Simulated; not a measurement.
# K2TiF6 (P-3m1): V_K-H, q = 0, part 2 of 2

One charge state (0) of a complex in K2TiF6 (P-3m1), run in a cell of 54 host atoms with 1 K taken out and 1 H put in.

Plane-wave PAW DFT, r2SCAN; relaxation and single points of a defect supercell.

So far: The starting structure; Relaxation, r2SCAN.

### Step 2. Relaxation, r2SCAN (continued)

Level of this step: plane-wave PAW DFT, r2SCAN; relaxation of all atoms of a defect supercell; PAW set soft_1.

The steps of the relaxation (22 of 30):

```tsv
step	energy less that of the first step (eV)	largest force component (eV/Å)
1	0.0000	5.9778
2	-1.2892	3.5524
4	-2.0941	0.4170
5	-2.2032	0.7870
7	-2.3443	0.9584
8	-2.4259	0.4714
9	-2.5143	0.2688
11	-2.5947	0.2246
12	-2.6078	0.2805
13	-2.6130	0.2320
15	-2.6172	0.0633
16	-2.6189	0.0230
18	-2.6227	0.0813
19	-2.6282	0.0947
20	-2.6499	0.2140
22	-2.6696	0.3233
23	-2.7019	0.2764
24	-2.7000	0.5998
26	-2.7592	0.1433
27	-2.7306	0.4519
29	-2.7651	0.0137
30	-2.7653	0.0093
```

Relaxation steps 21, 24, 27 were tried and not accepted.

The atoms that moved most (Å, from the sites as typed, ahead of the random displacement, the mean shift of all atoms taken out):

```tsv
atom	dx	dy	dz	length
H54	0.591	-0.787	-0.497	1.103
F43	0.654	-0.190	0.477	0.832
F21	-0.311	0.239	-0.140	0.416
F41	0.002	0.085	-0.401	0.410
F49	0.112	0.255	0.287	0.400
K30	0.337	-0.147	-0.150	0.397
F12	-0.029	-0.228	-0.288	0.368
F23	-0.141	0.022	-0.283	0.317
```

The largest force component ends at 0.0093 eV/Å, within the tolerance of 0.01 eV/Å. The energy fell by 2.77 eV, counted from the randomly displaced start.

The atoms nearest to the centre after the run:

```tsv
atom	distance (Å)
H54	2.234
F41	2.462
F49	2.707
F37	2.889
F44	2.914
F46	2.939
F52	2.968
F51	2.971
F50	2.987
F18	3.031
```

Neighbours of the added atoms: H54: F41 1.05, F49 1.26, F47 2.47 Å.

Among the atoms that came to bonding distance: F49–H54 1.26 Å (from 2.61).

### Step 3. Single point

This run also reports how far each state near the gap is spread, and the spin density at the nuclei.

q0_M2.point/input.yaml

```yaml
crystal:
  checkpoint: "../q0_M2.relax_smeared.run"
  host: checkpoint
basis:
  ecutwfc: 500
  xc_grid: 2
hamiltonian:
  xc: r2scan
  pseudopotentials: { kind: paw, paw: { folder: soft_1 } }
kpoints:
  mp_grid: { grid: [1, 1, 1] }
magnetization:
  spin_polarized: true
  initial_magnetization: 2
  spin_locking: { lock_magnetization: hard }
scf:
  occupations: { method: fermi_dirac, width: 0.01 }
  max_iter: 60
output:
  forces: true
  eigenvalues: true
  charged_corrections:
    epsilon: [2.35, 2.35, 2.3]
    static_epsilon: [9.48, 9.48, 10.72]
    defect_position: [0.666667, 0.666667, 0.649848]
  eigenstates: { localisation: true }
  populations: true
  efg: {}
  band_densities: [{ bands: [v1, v1] }, { bands: [c1, c1] }]
  write_density: true
  write_potential: true
  volumetric_format: npy
checkpoint:
  read: "../q0_M2.relax_smeared.run"
  write: "../q0_M2.point.run"
  compress: false
  write_wavefunctions: false
  write_every: 100000
```

The run is started by

```sh
$ dft run input.yaml --threads 4 --pin off --max-ram 11304MiB --backend cpu --events-out ev --progress --plain --runs-dir out
```

Numbers of over 12 decimals in the logs are rounded to 6 here.

The log of the run:

```text
[...]
crystal.checkpoint: the structure is that of <dir>, a `relax` run, at its step 30: its result, under r2scan at a charge of 0 e; 54 atoms read, 0 with a starting moment; crystal.structure_sha256 for this input is
[...]
Crystal: 54 atoms, lattice volume = 777.746 Å³
Basis set: ecut = 500 eV, 19761 PW (Γ), exchange–correlation on 150×150×144 points (8 copies of the dense FFT grid, shifted against one another)
Bands: 267, of which v1, the nominal top of the filled ones, is band 212 counted from 1 (211 counted from 0)
Symmetry: 1 space group operations
[...]
k-points: 1
[...]
Stability of the state it starts from, as read at its close in the collinear treatment: not read, because the mixer in use, unlike msr1, does not test its closes by its own steps (another_mixer); its run was given moments
Starting moments: Σ|m| = 2 μB on 54 of 54 sites; this step starts from the density that it was given
[...]
SCF iter   1: F=—  HF=-61238.186542 eV  |F-HF|=—  |Δ(HF+E_count)|=         —  Δρ=6.49e-7 (↑6.49e-7 ↓5.60e-7)  dr2=1.11e-8  dr2_τ=9.68e-11  dr2_m=1.02e-10  M=2.000 μB ∫|m|=2.168 μB  β_m=1.20  ethr=8.32e-12  ⟨swp⟩=3.0  Hψ=1331  notcnv=0
[...]
spin=Collinear: Resta preconditioning applied to the charge; magnetization (m = ρ↑ − ρ↓) channel mixes plain (no charge-response kernel on spin).
SCF iter   2: F=-61238.186542 eV  HF=-61238.186542 eV  |F-HF|=1.04e-9  |Δ(HF+E_count)|=  2.55e-10  Δρ=5.04e-7 (↑5.04e-7 ↓4.57e-7)  dr2=5.31e-9  dr2_τ=7.64e-11  dr2_m=1.11e-10  M=2.000 μB ∫|m|=2.168 μB  ethr=2.63e-12  ⟨swp⟩=6.0  Hψ=2329  notcnv=0
SCF 1 converged in 2 iterations: F = -61238.186542 eV  dr2 = 5.31e-9
[...]
WARN: The input density's exchange-correlation potential varies sharply where the density is thin. Do not read a vacuum level from v_tot or v_xc, or from such a field of the output density. [...]
this state was not tested for a lower state beside it, because the mixer in use, unlike msr1, does not test its closes by its own steps (another_mixer; see scf.mixing.algorithm and scf.lower_state_search)
SCF converged after 2 iterations
Magnetization: 2.0000 μB (213.0000 up, 211.0000 down)
Absolute magnetization: 2.1628 μB (∫|ρ↑−ρ↓|, with the PAW one-centre terms)
[...]
Per-site moments (μB) at R_I (Å): [(3.148646740472721e-6, 1.120024), (-1.0779051542145575e-5, 1.121041), (0.000229643, 1.122757), [... 51 left out ...]
Free energy (F): -61238.186542 eV
[...]
Internal energy: -61238.186542 eV  (E = F + TS)
E sigma→0 (E₀):  -61238.186542 eV
Fermi energy:    3.700583 (↑ 5.721398, ↓ 1.420223) eV
[...]
--- Forces (eV/Å), atoms counted from 1 ---
  atom   1  K      0.00050587    -0.00054910    -0.00024127
  atom   2  K      0.00088204     0.00032348    -0.00021471
  [... 15 atoms left out ...]
  atom  18  F     -0.00049880    -0.00334822    -0.00117812
  [... 18 atoms left out ...]
  atom  37  F      0.00019018     0.00033810    -0.00082817
  [... 3 atoms left out ...]
  atom  41  F     -0.00254376     0.00223173    -0.00015454
  [... 2 atoms left out ...]
  atom  44  F     -0.00058411     0.00038142    -0.00043096
  [... 1 atom left out ...]
  atom  46  F      0.00187576     0.00068746    -0.00018577
  [... 2 atoms left out ...]
  atom  49  F      0.00168300     0.00262008     0.00068664
  atom  50  F     -0.00000071    -0.00091164     0.00062310
  atom  51  F     -0.00068492     0.00016908    -0.00009193
  atom  52  F      0.00231295     0.00028086     0.00159690
  [... 1 atom left out ...]
  atom  54  H      0.00037627    -0.00393647    -0.00325692
  max |Σ_I F_I| component: 1.20e-3 eV/Å
--- PAW observables at the nuclei: V_zz in 10²¹ V/m², potentials from the cell's mean, atoms counted from 1 ---
  [... 34 lines on atoms farther from the defect left out ...]
  atom  18  F  V_zz =    +4.722583   η = 0.4423   by run symmetry: allowed
            electrostatic potential = -736.070244 V   contact ρ = 3127.560161 e/Å³   contact ρ_s (e/Å³): all electrons +0.000006, valence +0.000078
  [... 36 lines on atoms farther from the defect left out ...]
  atom  37  F  V_zz =    +3.852528   η = 0.2190   by run symmetry: allowed
[...]
atom  41  F  V_zz =   +14.080022   η = 0.3190   by run symmetry: allowed
[...]
atom  44  F  V_zz =    +3.678189   η = 0.2148   by run symmetry: allowed
[...]
atom  46  F  V_zz =    +4.532541   η = 0.0414   by run symmetry: allowed
[...]
atom  49  F  V_zz =    +7.496135   η = 0.8231   by run symmetry: allowed
[...]
atom  50  F  V_zz =    +4.258762   η = 0.1495   by run symmetry: allowed
[...]
atom  51  F  V_zz =    +4.397326   η = 0.0504   by run symmetry: allowed
[...]
atom  52  F  V_zz =    +4.386142   η = 0.0534   by run symmetry: allowed
[...]
atom  54  H  V_zz =    +1.300970   η = 0.0446   by run symmetry: allowed
[...]
--- Band table (eV) ---
[...]
--- Löwdin populations: 54 sites ---
  site symbol       q [e]    m [muB]
     0      K      8.1469     0.0000
     1      K      8.1464    -0.0000
  [... 15 atoms left out ...]
    17      F      7.5308     0.0000
  [... 18 atoms left out ...]
    36      F      7.5310     0.0001
  [... 3 atoms left out ...]
    40      F      7.4622     0.0054
  [... 2 atoms left out ...]
    43      F      7.5201     0.0003
  [... 1 atom left out ...]
    45      F      7.5324     0.0001
  [... 2 atoms left out ...]
    48      F      7.5161     0.0004
    49      F      7.5315     0.0000
    50      F      7.5262     0.0001
    51      F      7.5272     0.0000
  [... 1 atom left out ...]
    53      H      0.5360    -0.0001
  spilling = 0.002697 (of n_electrons = 424.000000)
--- Band densities, each state counted as filled ---
  window                                       electrons  max residual (eV)  cut levels
  bands: [v1, v1]                    1.000000 + 1.000000             2.7e-5           0
  bands: [c1, c1]                    1.000000 + 1.000000             1.9e-5           0
```

Wall time 26 s (4 threads of Arm Neoverse V1, shared host); peak memory 1.9 GiB.

States next to the filling edge at the first k-point, on the run's own zero (eigenstates.tsv). The participation number counts the atoms that a state is spread over, of 54; bands count from 0.

```tsv
spin	band	energy (eV)	occupation	participation	largest share on	share
down	205	0.834	1.00	13.0	F22	0.17
down	206	0.856	1.00	12.9	F26	0.17
down	207	0.897	1.00	11.5	F10	0.16
down	208	0.917	1.00	14.3	F13	0.14
down	209	0.934	1.00	14.3	F48	0.11
down	210	0.951	1.00	9.7	F13	0.19
down	211	1.888	0.00	2.2	F43	0.48
down	212	5.943	0.00	1.6	Ti35	0.79
down	213	5.979	0.00	1.6	Ti35	0.79
down	214	6.127	0.00	1.6	Ti35	0.78
down	215	6.446	0.00	2.5	Ti7	0.62
up	207	0.854	1.00	12.9	F26	0.17
up	208	0.897	1.00	11.4	F10	0.16
up	209	0.916	1.00	14.3	F13	0.14
up	210	0.933	1.00	14.2	F48	0.11
up	211	0.951	1.00	9.6	F13	0.19
up	212	5.513	1.00	1.5	Ti9	0.81
up	213	5.929	0.00	1.6	Ti35	0.79
up	214	5.968	0.00	1.6	Ti35	0.79
up	215	6.124	0.00	1.6	Ti35	0.78
up	216	6.445	0.00	2.5	Ti7	0.62
up	217	6.462	0.00	2.2	Ti7	0.66
```

Under r2SCAN at the zone centre alone, the highest filled state is spin up, spread over 2 of 54 atoms, and the lowest empty one, 3.63 eV below it, is spin down, spread over 2 of 54 atoms.

Löwdin populations of the atoms near the centre, and their excess over far atoms of the same element, which can also hold differences between inequivalent host sites (the log counts sites from 0):

```tsv
atom	distance from the centre (Å)	electrons	excess
H54	2.23	0.536	-
F41	2.46	7.462	-0.063
F49	2.71	7.516	-0.009
F37	2.89	7.531	0.005
F44	2.91	7.520	-0.005
F46	2.94	7.532	0.007
F52	2.97	7.527	0.002
F51	2.97	7.526	0.001
```

The largest moments in the atoms' spheres: Ti9 0.64, F43 0.48, F27 0.47, F21 0.03, F12 0.02, F38 -0.02 μB.

Contact couplings A = (2/3) μ0 ge μB gN μN ρs / (2S h), for each element's most abundant magnetic isotope:

```tsv
atom	isotope	distance from the centre (Å)	contact spin density (e/Å³)	A (MHz)
F43	19F	5.56	0.760	236.9
F27	19F	6.55	0.758	236.4
F21	19F	4.85	0.0784	24.4
F12	19F	5.09	0.0694	21.6
Ti9	47Ti	4.57	-0.562	10.5
F41	19F	2.46	0.0283	8.8
F38	19F	4.86	-0.0261	-8.1
F23	19F	4.85	-0.0217	-6.8
F40	19F	4.82	0.00599	1.9
F20	19F	5.19	-0.00593	-1.8
```

Spin density in the bc plane at fractional x = 0.667, through the centre, with atoms of K and Ti and F and H within 0.45 Å of it.

Ten even steps from '_' (-0.05 × 1e-1 e/Å³) to '@' (9.65 × 1e-1 e/Å³), each cell a mean:
```
________________::**++..________________________________
__________________==--__________________________________
__________________..____________________________________
________________________________________________________
________________________________________________________
________________________________________________________
________________________________________________________
________________________________________________________
________________________________________________________
________________________________________________________
________________________________________________________
________________________________________________________
________________________________________________________
________________________________________________________
________________________________________________________
________________________________________________________
________________________________________________________
________________________________________________________
________________________________________________________
________==++..__________________________________________
________**@@..__________________________________________
________==--______..____________________________________
________....____..--::__________________________________
______________::**##++::..______________________________
```
Columns run along b (9.9 Å), rows up along c (9.2 Å). Atoms in or near the plane, at fractional coordinates: K at (0.98, 0.36), K at (0.68, 0.16), Ti at (0.35, 0.00), F at (0.48, 0.38), F at (0.16, 0.12), K at (0.97, 0.83), Ti at (0.33, 0.49), F at (0.50, 0.84), F at (0.18, 0.60), H at (0.44, 0.75).

Valence density in the bc plane at fractional x = 0.667, through the centre, with atoms of K and Ti and F and H within 0.45 Å of it. It is the smooth field of the valence electrons, not physical close to the nuclei.

Ten steps, logarithmic in the rise over the least value, from '0' (0 e/Å³) to '9' (11 e/Å³), each cell a mean:
```
1000112479863111000000000111
3200111246643443100000001344
6410011112235886310000013577
7520000001136997410000013677
7420000000125886310000013677
5310000000024553100000002456
2101221000112321000000000123
0013554210122110000000000000
0025897411122100000000000000
0036997433321100000000000000
0024776467641100000000000000
1012343689862110000000000001
3211112589864442100000000134
6521011367656875200000001356
7631011233347996300000002577
7631011111136885200000002577
6520001110013443101100001356
3210010000001111123331000133
1012332100000000246653100001
0024675210000001367775200000
0036997411111001367775200000
0026886434421101246653100000
0013554468852100123331000000
0001222589973100001100000000
```
Columns run along b (9.9 Å), rows up along c (9.2 Å). Atoms in or near the plane, at fractional coordinates: K at (0.98, 0.36), K at (0.68, 0.16), Ti at (0.35, 0.00), F at (0.48, 0.38), F at (0.16, 0.12), K at (0.97, 0.83), Ti at (0.33, 0.49), F at (0.50, 0.84), F at (0.18, 0.60), H at (0.44, 0.75).

Electrostatic potential energy in the bc plane at fractional x = 0.667, through the centre, with atoms of K and Ti and F and H within 0.45 Å of it. With pseudopotentials it is smooth inside the atoms' cores, unlike the true potential.

Ten even steps from '_' (-40 eV) to '@' (11 eV), each cell a mean:
```
@@@@@@@@@@@@%%++..____::**%%@@@@@@@@@@@@@@@@@@@@@@@@%%%%
##%%@@@@@@@@%%##==::--++####%%@@@@@@@@@@@@@@@@@@%%##**++
--**%%@@@@@@@@%%%%####%%**::..++@@@@@@@@@@@@@@@@%%==....
__++%%@@@@@@@@@@@@@@%%%%==____--%%@@@@@@@@@@@@@@##::____
..++%%@@@@@@@@@@@@@@@@%%**....++@@@@@@@@@@@@@@@@##--____
++##@@@@@@@@@@@@@@@@@@%%##++##%%@@@@@@@@@@@@@@@@%%**==--
%%@@@@@@@@@@@@@@@@@@@@%%####%%@@@@@@@@@@@@@@@@@@@@%%%%%%
@@@@@@@@##**%%@@@@@@@@@@%%%%@@@@@@@@@@@@@@@@@@@@@@@@@@@@
@@@@@@**....==%%%%%%%%%%@@@@@@@@@@@@@@@@@@@@@@@@@@@@@@@@
@@@@@@++____::##**++**##%%@@@@@@@@@@@@@@@@@@@@@@@@@@@@@@
@@@@@@%%==--++++::..::++##@@@@@@@@@@@@@@@@@@@@@@@@@@@@@@
@@@@@@@@@@%%##--______::**%%@@@@@@@@@@@@@@@@@@@@@@@@@@@@
##%%@@@@@@%%##::______::**##%%@@@@@@@@@@@@@@@@@@@@%%####
::++%%@@@@@@%%++::..::====::::##@@@@@@@@@@@@@@@@%%##==::
__::##%%@@@@%%%%**++**##--____==@@@@@@@@@@@@@@@@%%++..__
__::##%%@@@@@@@@%%%%%%%%++..::**@@@@@@@@@@@@@@@@%%++..__
::++%%@@@@@@@@@@@@@@@@@@@@##%%@@@@@@@@@@@@@@@@@@%%##==::
##%%@@@@@@@@@@@@@@@@@@@@@@@@@@@@@@%%######%%@@@@@@%%####
@@@@@@@@@@@@@@@@@@@@@@@@@@@@@@@@%%++--::==##%%@@@@@@@@@@
@@@@@@##----**@@@@@@@@@@@@@@@@@@##--____..++%%@@@@@@@@@@
@@@@@@++____--%%%%%%%%%%@@@@@@@@##--____..++%%@@@@@@@@@@
@@@@@@**..__==##**==++**%%@@@@@@%%++::::==##%%@@@@@@@@@@
@@@@@@@@##**##++::__..--**%%@@@@@@%%######%%@@@@@@@@@@@@
@@@@@@@@@@@@##==..____..++%%@@@@@@@@@@@@@@@@@@@@@@@@@@@@
```
Columns run along b (9.9 Å; values clipped at the 3rd and 97th percentile), rows up along c (9.2 Å). Atoms in or near the plane, at fractional coordinates: K at (0.98, 0.36), K at (0.68, 0.16), Ti at (0.35, 0.00), F at (0.48, 0.38), F at (0.16, 0.12), K at (0.97, 0.83), Ti at (0.33, 0.49), F at (0.50, 0.84), F at (0.18, 0.60), H at (0.44, 0.75).

### Step 4. Summary of results

```json
{
  "charge": "0",
  "total moment": "2.00 μB, locked in the input",
  "energy over the lowest state of this charge, uncorrected": "5.01 eV",
  "energy gained in the first finished relaxation of this state as set up": "2.77 eV, from the start as set up",
  "largest displacement from the places given at the start": "1.10 Å",
  "atoms nearest to the centre": "H 2.23, F 2.46, F 2.71, F 2.89, F 2.91, F 2.94, F 2.97, F 2.97, F 2.99 Å",
  "highest filled state at the first k-point": "spin up, spread over 2 of 54 atoms",
  "lowest empty state at the first k-point": "3.63 eV below it, spin down, spread over 2 of 54 atoms",
  "largest moment in an atom's sphere": "0.64 μB on Ti9",
  "largest contact hyperfine coupling": "237 MHz (19F, F43)"
}
```

**Reading.** At charge 0 the cell relaxes by 2.77 eV from its start (a figure that depends in part on that start) in its first finished relaxation; after the last one (r2SCAN) atoms stand up to 1.10 Å from the places given at the start; at the first k-point the highest filled state is spread over 2 of 54 atoms and the lowest empty one lies 3.63 eV below it. Another run of this charge, with another spin or start, lies 5.01 eV lower under r2SCAN at the zone centre alone, so this is not the ground state. The energy fell by 2.765 eV from the randomly displaced start; against the sites as typed, H54 ends farthest off, by 1.10 Å, once the mean shift is taken out. What this leaves open: sampling at the zone centre alone can move energies of charged and open-shell states by tenths of an eV or more in cells of this size; r2SCAN makes the gap too small and tends to spread out bound carriers.

[Logs are printed without paths, hosts, clocks, repeated set-up lines and the standing remarks that a program may print on its own settings, such as how far it seeks lower states.]

[Hosts, paths, dates, database ids (printed as entryN), source tags and the programs' standing remarks are cut or masked in the printed files.]

[A defect's name tells the site on which it was built; relaxed atoms can leave that site.]

[For some hosts the program warned that the k-mesh of the response run may be too coarse for force constants and the static dielectric constant; such warnings are not shown here.]
